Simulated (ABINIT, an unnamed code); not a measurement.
# Excitons of MgH2 (P4_2/mnm) on ever denser meshes, part 2 of 3

Aim: follow the lowest exciton of MgH2 (P4_2/mnm) as the mesh is refined.

ABINIT 10.8.3 and the unnamed code; PBE and many-body steps on it, plane waves. Known limits of the many-body steps: not at the basis limit; coarse k mesh; bindings not settled in the k mesh.

So far. Step 4 (Self-energy, 4×4×4 mesh, 97 bands, screening to 119.7 …): The gap on the mesh goes from 3.90 eV to 5.87 eV, a correction of +1.97 eV. Step 5 (Excitons): The lowest state lies at 5.919 eV, 0.719 eV under the direct gap.

### 6. Triplet (no exchange term)

Level of this step: Bethe-Salpeter equation on PBE with a scissors shift, plane waves, norm-conserving pseudopotentials (ABINIT).

File run.abi:

```
acell 3*1.0 Angstrom
rprim 
  4.516800000000 0.000000000000 0.000000000000
  0.000000000000 4.516800000000 0.000000000000
  0.000000000000 0.000000000000 3.020500000000
ntypat 2
znucl 12 1
natom 6
typat 1 1 2 2 2 2
xred 
  0.000000000000 0.000000000000 0.000000000000
  0.500000000000 0.500000000000 0.500000000000
  0.306000000000 0.306000000000 0.000000000000
  0.194000000000 0.806000000000 0.500000000000
  0.694000000000 0.694000000000 0.000000000000
  0.806000000000 0.194000000000 0.500000000000
pp_dirpath "pseudos"
pseudos "Mg.upf, H.upf"
ecut 38
ngkpt 4 4 4
nshiftk 1
shiftk 0 0 0
kptopt 1
chksymbreak 0
istwfk *1
occopt 1
irdwfk 1
optdriver 99
bs_calctype 1
mbpt_sciss 1.973 eV
bs_loband 9
nband 16
bs_exchange_term 0
bs_coulomb_term 11
bs_coupling 0
bs_algorithm 1
bs_freq_mesh 0 11 0.1 eV
zcut 0.15 eV
ecuteps 4
ecutwfn 19
inclvkb 2
irdscr 1
indata_prefix "in"
outdata_prefix "out"
tmpdata_prefix "tmp"
```

Started as:

```sh
OMP_NUM_THREADS=1 mpirun -n 4 abinit run.abi > log
```

Numbers of over 12 decimals in the logs are rounded to 6 here.

The log of the run:

```text
.Version 10.8.3 of ABINIT. v10.8.2 released Aug 2026.

 Symmetries : space group P4_2/m n m (#136); Bravais tP (primitive tetrag.)
[... echo of the input left out ...]
== DATASET  1 ==================================================================
-   mpi_nproc: 4, omp_nthreads: 1 (-1 if OMP is not activated)

--- !DatasetInfo
iteration_state: {dtset: 1, }
dimensions: {natom: 6, nkpt: 18, mband: 16, nsppol: 1, nspinor: 1, nspden: 1, mpw: 1663, }
cutoff_energies: {ecut:  19.0, pawecutdg:  -1.0, }
electrons: {nelect:   2.40000000E+01, charge:   0.00000000E+00, occopt:   1.00000000E+00, tsmear:   1.00000000E-02, }

 Exciton: Calculation of dielectric properties by solving the Bethe-Salpeter equation
 in frequency domain and reciprocal space on a transitions basis set.
 Based on a program developed by L. Reining, V. Olevano, F. Sottile,
 S. Albrecht, and G. Onida. Incorporated in ABINIT by M. Giantomassi.

.Using double precision arithmetic ; gwpc =  8

[... cell and pseudopotentials left out ...]
--------------------------------------------------------------------------------

 ==== K-mesh for the wavefunctions ====
 Number of points in the irreducible wedge :    18
[... list of points left out ...]
 Together with 16 symmetry operations and time-reversal symmetry
 yields    64 points in the full Brillouin Zone.

 ==== Q-mesh for the screening function ====
 Number of points in the irreducible wedge :    18
[... list of points left out ...]
 Together with 16 symmetry operations and time-reversal symmetry
 yields    64 points in the full Brillouin Zone.

 vcoul_init : cutoff-mode = AUXILIARY_FUNCTION
 q-points for optical limit:   1
     1)      0.000010    0.000020    0.000030
 setmesh: FFT mesh size selected  =    30x   30x   20
[...]
average of density, n =  0.057499
 r_s =    1.6072
 omega_plasma =   23.1306 [eV]

. Writing resonant excitonic Hamiltonian on file out_BSR; file size=   0.01 [Gb].
 Direct diagonalization of the resonant excitonic Hamiltonian, Matrix size= 1024
. Using LAPACK sequential version.
 Excitonic eigenvalues in eV up to n=   32
   5.83611   5.87563   5.94781   5.96757   5.97506   5.97906   5.98464   6.02744
   6.09116   6.09776   6.12580   6.12966   6.17453   6.18755   6.18969   6.19965
   6.31734   6.33643   6.35401   6.37280   6.50516   6.50925   6.51850   6.52448
   6.53502   6.53735   6.53837   6.54969   6.55168   6.55435   6.56389   6.56790

 First excitonic eigenvalue=    5.84 [eV]
 Last  excitonic eigenvalue=   17.46 [eV]

 GW  direct gap       6.64  0.00 [eV]
 EXC direct gap       5.84  0.00 [eV]
 EXC binding energy   0.80  0.00 [eV]

 Excitonic eigenvalues up to the GW energy gap [eV]
  1 (  5.84  0.00)
  2 (  5.88  0.00)
  3 (  5.95  0.00)
[...]
36 (  6.59  0.00)
 37 (  6.60  0.00)

 Macroscopic dielectric function:
 omega [eV] <KS_RPA_nlf>  <GW_RPA_nlf>  <BSE>
   0.0000   3.7423   0.0000   3.0964   0.0000   3.6206   0.0000
   0.1000   3.7430   0.0021   3.0967   0.0009   3.6212   0.0017
   0.2000   3.7451   0.0042   3.0976   0.0018   3.6229   0.0035
[...]
0.8000   3.7876   0.0173   3.1158   0.0074   3.6584   0.0144
   0.9000   3.7999   0.0197   3.1211   0.0083   3.6686   0.0163

 Writing KS-RPA macroscopic dielectric function without local fields to file: out_RPA_NLF_MDF
 Writing GW-RPA macroscopic dielectric function without local fields to file: out_GW_NLF_MDF
 Writing EXC Macroscopic dielectric function to file: out_EXC_MDF

== END DATASET(S) ==============================================================
================================================================================

 -outvars: echo values of variables after computation  --------
           etotal      0.0000000000E+00
            nband          16
             nkpt          18
          spgroup         136
 [... the other variables as echoed above ...]

 Calculation completed.
```

The lowest triplet lies at 5.836 eV; without spin-orbit coupling triplets are dark, so no spectrum is read.

### 7. Beyond Tamm-Dancoff

run.abi: that of step 6 with these lines changed.

```diff
@@ -32,5 +32,5 @@
 nband 16
-bs_exchange_term 0
+bs_exchange_term 1
 bs_coulomb_term 11
-bs_coupling 0
+bs_coupling 1
 bs_algorithm 1
```

The log of the run:

```text
.Version 10.8.3 of ABINIT. v10.8.2 released Aug 2026.

 Symmetries : space group P4_2/m n m (#136); Bravais tP (primitive tetrag.)
[... echo of the input left out ...]
== DATASET  1 ==================================================================
-   mpi_nproc: 4, omp_nthreads: 1 (-1 if OMP is not activated)

--- !DatasetInfo
iteration_state: {dtset: 1, }
dimensions: {natom: 6, nkpt: 18, mband: 16, nsppol: 1, nspinor: 1, nspden: 1, mpw: 1663, }
cutoff_energies: {ecut:  19.0, pawecutdg:  -1.0, }
electrons: {nelect:   2.40000000E+01, charge:   0.00000000E+00, occopt:   1.00000000E+00, tsmear:   1.00000000E-02, }

 Exciton: Calculation of dielectric properties by solving the Bethe-Salpeter equation
 in frequency domain and reciprocal space on a transitions basis set.
 Based on a program developed by L. Reining, V. Olevano, F. Sottile,
 S. Albrecht, and G. Onida. Incorporated in ABINIT by M. Giantomassi.

.Using double precision arithmetic ; gwpc =  8

[... cell and pseudopotentials left out ...]
--------------------------------------------------------------------------------

 ==== K-mesh for the wavefunctions ====
 Number of points in the irreducible wedge :    18
[... list of points left out ...]
 Together with 16 symmetry operations and time-reversal symmetry
 yields    64 points in the full Brillouin Zone.

 ==== Q-mesh for the screening function ====
 Number of points in the irreducible wedge :    18
[... list of points left out ...]
 Together with 16 symmetry operations and time-reversal symmetry
 yields    64 points in the full Brillouin Zone.

 vcoul_init : cutoff-mode = AUXILIARY_FUNCTION
 q-points for optical limit:   1
     1)      0.000010    0.000020    0.000030
 setmesh: FFT mesh size selected  =    30x   30x   20
[...]
q = (  0.000000  0.000000  0.908443) [r.l.u.]
 q = (  1.358469  0.000000  0.000000) [r.l.u.]
 q = (  0.000000  1.358469  0.000000) [r.l.u.]
 q = (  0.000000  0.000000  0.908443) [r.l.u.]
 Number of electrons calculated from density =   23.9111; Expected =   24.0000
 average of density, n =  0.057499
 r_s =    1.6072
 omega_plasma =   23.1306 [eV]

. Writing resonant excitonic Hamiltonian on file out_BSR; file size=   0.01 [Gb].
. Writing coupling excitonic Hamiltonian on file out_BSC; file size=   0.01 [Gb].
. Direct diagonalization of the full excitonic Hamiltonian, Matrix size= 2048
. Using LAPACK sequential version to solve FHv = ev with H positive definite.
 First excitonic eigenvalue:    5.92 [eV].
 Last  excitonic eigenvalue:   17.46 [eV].

 GW  direct gap       6.64  0.00 [eV]
 EXC direct gap       5.92  0.00 [eV]
 EXC binding energy   0.72  0.00 [eV]

 Excitonic eigenvalues up to the GW energy gap [eV]
*** (  5.92  0.00)
*** (  5.95  0.00)
*** (  6.00  0.00)
[...]
*** (  6.60  0.00)
*** (  6.60  0.00)

 Macroscopic dielectric function:
 omega [eV] <KS_RPA_nlf>  <GW_RPA_nlf>  <BSE>
   0.0000   3.7423   0.0000   3.0964   0.0000   3.4387   0.0000
   0.1000   3.7430   0.0021   3.0967   0.0009   3.4391   0.0015
   0.2000   3.7451   0.0042   3.0976   0.0018   3.4406   0.0030
[...]
0.8000   3.7876   0.0173   3.1158   0.0074   3.4706   0.0122
   0.9000   3.7999   0.0197   3.1211   0.0083   3.4792   0.0138

 Writing KS-RPA macroscopic dielectric function without local fields to file: out_RPA_NLF_MDF
 Writing GW-RPA macroscopic dielectric function without local fields to file: out_GW_NLF_MDF
 Writing EXC Macroscopic dielectric function to file: out_EXC_MDF

== END DATASET(S) ==============================================================
================================================================================

 -outvars: echo values of variables after computation  --------
           etotal      0.0000000000E+00
            nband          16
             nkpt          18
          spgroup         136
 [... the other variables as echoed above ...]

 Calculation completed.
```

This step gave:

```
direct gap of the transition levels              : 6.638 eV
transitions in the window                        : 1024
lowest state                                     : 5.92 eV
binding of the lowest state below the direct gap : 0.7184 eV
Coulomb term of one mesh cell                    : 0.7083 eV
```

The binding is 1.0 times the screened Coulomb term of one mesh cell (0.71 eV), so it is not shown settled.

The lowest state lies at 5.920 eV, 0.718 eV under the direct gap.

Mean over the three Cartesian directions of q; broadening 0.15 eV; transition window only. Limits: finite bands, cutoff and mesh; coarse k mesh; exciton not shown settled in the k mesh. ε₂ against photon energy; read off at these points:

```
photon energy (eV)      BSE  no electron-hole interaction  Kohn-Sham, no shift
              0.00        0                             0                    0
              0.30  0.00447                        0.0027               0.0063
              0.60  0.00903                       0.00547               0.0128
              0.90   0.0138                       0.00833               0.0197
              1.20   0.0189                        0.0114               0.0272
              1.50   0.0245                        0.0146               0.0358
              1.80   0.0307                         0.018               0.0456
              2.10   0.0379                        0.0218               0.0574
              2.40   0.0462                        0.0261                0.072
              2.70   0.0562                        0.0309               0.0906
              2.90   0.0641                        0.0346                0.106
              3.20   0.0782                        0.0408                0.138
              3.50   0.0962                        0.0482                0.184
              3.80    0.120                        0.0571                0.260
              4.10    0.153                        0.0682                0.414
              4.40    0.200                        0.0823                0.896
              4.70    0.273                         0.101                 3.02
              5.00    0.398                         0.126                 2.63
              5.30    0.653                         0.162                 3.11
              5.60     1.41                         0.217                 6.30
              5.90     5.50                         0.316                 13.2
              6.20     6.01                         0.546                 11.7
              6.50     7.49                          1.55                 9.63
              6.80     22.8                          3.08                 7.48
              6.90     23.0                          2.70                 5.15
              7.10     10.1                          3.18                 3.84
              7.40     6.50                          3.57                 5.34
              7.70     7.09                          10.6                 4.45
              8.00     4.73                          11.4                 3.56
              8.20     3.21                          11.9                 3.13
              8.50     2.50                          9.44                 2.89
              8.80     3.05                          6.78                 1.72
              9.10     2.39                          3.94                 1.59
              9.40     1.77                          5.41                 1.42
              9.70     1.71                          4.43                 1.10
             10.00     1.20                          3.44                0.841
             10.30    0.816                          3.46                0.634
             10.60    0.735                          2.58                0.414
             10.90    0.523                          1.44                0.208
```

### 8. Dielectric constant by perturbation theory

This step: unnamed code; DFT, PBE, linear response to an electric field, plane waves, PAW.

ε∞ sets how strongly the crystal screens. Perturbation theory gives it with local fields and without a sum over empty bands.

File input.yaml:

```yaml
crystal:
  lattice:
    - [4.5168, 0.0, 0.0]
    - [0.0, 4.5168, 0.0]
    - [0.0, 0.0, 3.0205]
  atoms:
    - { symbol: Mg, position: [0.0, 0.0, 0.0] }
    - { symbol: Mg, position: [0.5, 0.5, 0.5] }
    - { symbol: H, position: [0.306, 0.306, 0.0] }
    - { symbol: H, position: [0.194, 0.806, 0.5] }
    - { symbol: H, position: [0.694, 0.694, 0.0] }
    - { symbol: H, position: [0.806, 0.194, 0.5] }
kpoints:
  mp_grid: { grid: [6, 6, 8] }
hamiltonian:
  xc: pbe
scf:
  occupations: { method: fixed }
dielectric: {}
```

Started as:

```sh
dft run input.yaml --threads 4 --pin off --max-ram 14745MiB --backend cpu --events-out ev --progress --plain --runs-dir out
```

The log of the run:

```text
Engine: dft, aarch64-unknown-linux-gnu
Pseudopotentials: kind: paw
Pseudopotential: Mg, paw, valence charge 10, recommended cutoff 420 eV (normal), Mg.paw
Pseudopotential: H, paw, valence charge 1, recommended cutoff 420 eV (normal), H.paw
Functional definition: PBE
  parameter kappa = 0.804
  parameter beta = 0.066725
  exchange = pbe_x(kappa = kappa, mu = beta*pi^2/3)
  correlation = pbe_c(beta = beta)
[...]
site 2:
[...]
site 3:
[...]
site 4:
[...]
0.00000    0.00000   -0.98548
    site 5:
        -0.93742    0.22564    0.00000
         0.22564   -0.93742    0.00000
         0.00000    0.00000   -0.98548
  Z* charge neutrality: 7.180e-4 e pre-enforcement
  solved inside a basis spanned on kpoints, on 6×6×8 k-points, its susceptibility summed on 8×8×12: ε∞ is read to err by 9.0e-3, Z* by 1.1e-2 e (field_mesh: kpoints solves on kpoints); Z* is corrected for what the basis lacks
[key lines of the parts left out:]
SCF converged after 6 iterations
Free energy (F): -3912.184559 eV
Fermi energy:    1.776463 eV
```

Elapsed: 23 s, on 4 threads; peak memory 0.63 GiB; 86 s of CPU time.

The field response gives a mean ε∞ of 3.97, which the model screening below takes as its input.

### 9. Model screening

This step: ABINIT 10.8.3; Bethe-Salpeter equation on PBE with a scissors shift, plane waves, norm-conserving pseudopotentials.

run.abi: that of step 7 with these lines changed.

```diff
@@ -31,8 +31,8 @@
 bs_loband 9
-nband 16
+nband 18
 bs_exchange_term 1
-bs_coulomb_term 11
-bs_coupling 1
-bs_algorithm 1
-bs_freq_mesh 0 11 0.1 eV
+bs_coulomb_term 21
+bs_coupling 0
+bs_algorithm 2
+bs_freq_mesh 0 13 0.1 eV
 zcut 0.15 eV
@@ -41,3 +41,6 @@
 inclvkb 2
-irdscr 1
+mdf_epsinf 3.97
+irdden 1
+bs_haydock_niter 300
+bs_haydock_tol -0.02 0
 indata_prefix "in"
```

Started as:

```sh
OMP_NUM_THREADS=1 mpirun -n 4 abinit run.abi > log
```

The log of the run:

```text
.Version 10.8.3 of ABINIT. v10.8.2 released Aug 2026.

 Symmetries : space group P4_2/m n m (#136); Bravais tP (primitive tetrag.)
[... echo of the input left out ...]
== DATASET  1 ==================================================================
-   mpi_nproc: 4, omp_nthreads: 1 (-1 if OMP is not activated)

--- !DatasetInfo
iteration_state: {dtset: 1, }
dimensions: {natom: 6, nkpt: 18, mband: 18, nsppol: 1, nspinor: 1, nspden: 1, mpw: 1663, }
cutoff_energies: {ecut:  19.0, pawecutdg:  -1.0, }
[...]
0.1000   3.9003   0.0021   3.2287   0.0009   3.5939   0.0015
   0.2000   3.9025   0.0043   3.2296   0.0019   3.5953   0.0029
[...]
0.8000   3.9459   0.0177   3.2484   0.0076   3.6250   0.0120
   0.9000   3.9585   0.0201   3.2538   0.0086   3.6335   0.0136

== END DATASET(S) ==============================================================
================================================================================

 -outvars: echo values of variables after computation  --------
           etotal      0.0000000000E+00
            nband          18
             nkpt          18
          spgroup         136
 [... the other variables as echoed above ...]

 Calculation completed.
```

Numbers from this step:

* direct gap of the transition levels: 6.638 eV
* transitions in the window: 1536
* Coulomb term of one mesh cell: 0.6526 eV

### 10. Empty states on the mesh, 4×4×6 mesh, 30 bands

This step: DFT, PBE, plane waves, norm-conserving pseudopotentials.

run.abi: that of step 9 with these lines changed.

```diff
@@ -19,28 +19,15 @@
 ecut 38
-ngkpt 4 4 4
+ngkpt 4 4 6
 nshiftk 1
-shiftk 0 0 0
-kptopt 1
+shiftk 0.11 0.21 0.31
+kptopt 3
 chksymbreak 0
+iscf -2
+irdden 1
 istwfk *1
-occopt 1
-irdwfk 1
-optdriver 99
-bs_calctype 1
-mbpt_sciss 1.973 eV
-bs_loband 9
-nband 18
-bs_exchange_term 1
-bs_coulomb_term 21
-bs_coupling 0
-bs_algorithm 2
-bs_freq_mesh 0 13 0.1 eV
-zcut 0.15 eV
-ecuteps 4
-ecutwfn 19
-inclvkb 2
-mdf_epsinf 3.97
-irdden 1
-bs_haydock_niter 300
-bs_haydock_tol -0.02 0
+nband 30
+nbdbuf 4
+tolwfr 1e-09
+nstep 60
+prtvol 0
 indata_prefix "in"
```

The log of the run:

```text
.Version 10.8.3 of ABINIT. v10.8.2 released Aug 2026.

 Symmetries : space group P4_2/m n m (#136); Bravais tP (primitive tetrag.)
[... echo of the input left out ...]
== DATASET  1 ==================================================================
-   mpi_nproc: 4, omp_nthreads: 1 (-1 if OMP is not activated)

--- !DatasetInfo
iteration_state: {dtset: 1, }
dimensions: {natom: 6, nkpt: 96, mband: 30, nsppol: 1, nspinor: 1, nspden: 1, mpw: 4674, }
cutoff_energies: {ecut:  38.0, pawecutdg:  -1.0, }
[...]
-0.21691   -0.04018   -0.03540    0.00236    0.19544    0.20471    0.34393    0.35343
   0.39843    0.42851    0.50465    0.53441    0.53732    0.59676    0.64074    0.65388
   0.66103    0.72705    0.77028    0.80665    0.82022    0.83053
 prteigrs : prtvol=0 or 1, do not print more k-points.

== END DATASET(S) ==============================================================
================================================================================

 -outvars: echo values of variables after computation  --------
            nband          30
             nkpt          96
          spgroup         136
 [... the other variables as echoed above ...]

 Calculation completed.
```

Numbers from this step:

* gap: 3.948 eV
* k of the valence top: -0.2225, 0.0525, 0.0517
* k of the conduction bottom: -0.4725, -0.4475, -0.4483
* least direct gap: 4.726 eV
* k points computed: 96
* lowest point of the top converged band, above the valence top: 16.36 eV

On this mesh the gap is 3.948 eV.

(Part 2 of 3 ends here.)

[Paths, hosts, dates, memory and timing lines, banners, echoed tables and standing remarks are left out of the program output.]

[Logs are printed without paths, hosts, clocks, repeated set-up lines and the standing remarks that a program may print on its own settings, such as how far it seeks lower states.]

[Runs of the session that timed out or met a known fault of the program may be left out.]

[Hosts, paths, dates, database ids (printed as entryN), source tags and the programs' standing remarks are cut or masked in the printed files.]

[G0W0 gaps are taken among the corrected bands and points alone; a level outside them can change the order at an edge.]

[Where the unnamed code stands beside ABINIT at settings called matched, ABINIT's density can come from a denser mesh and the files from another edition; pairs whose starting gaps differed by over 0.03 eV were left out, so agreement reads better than it is.]
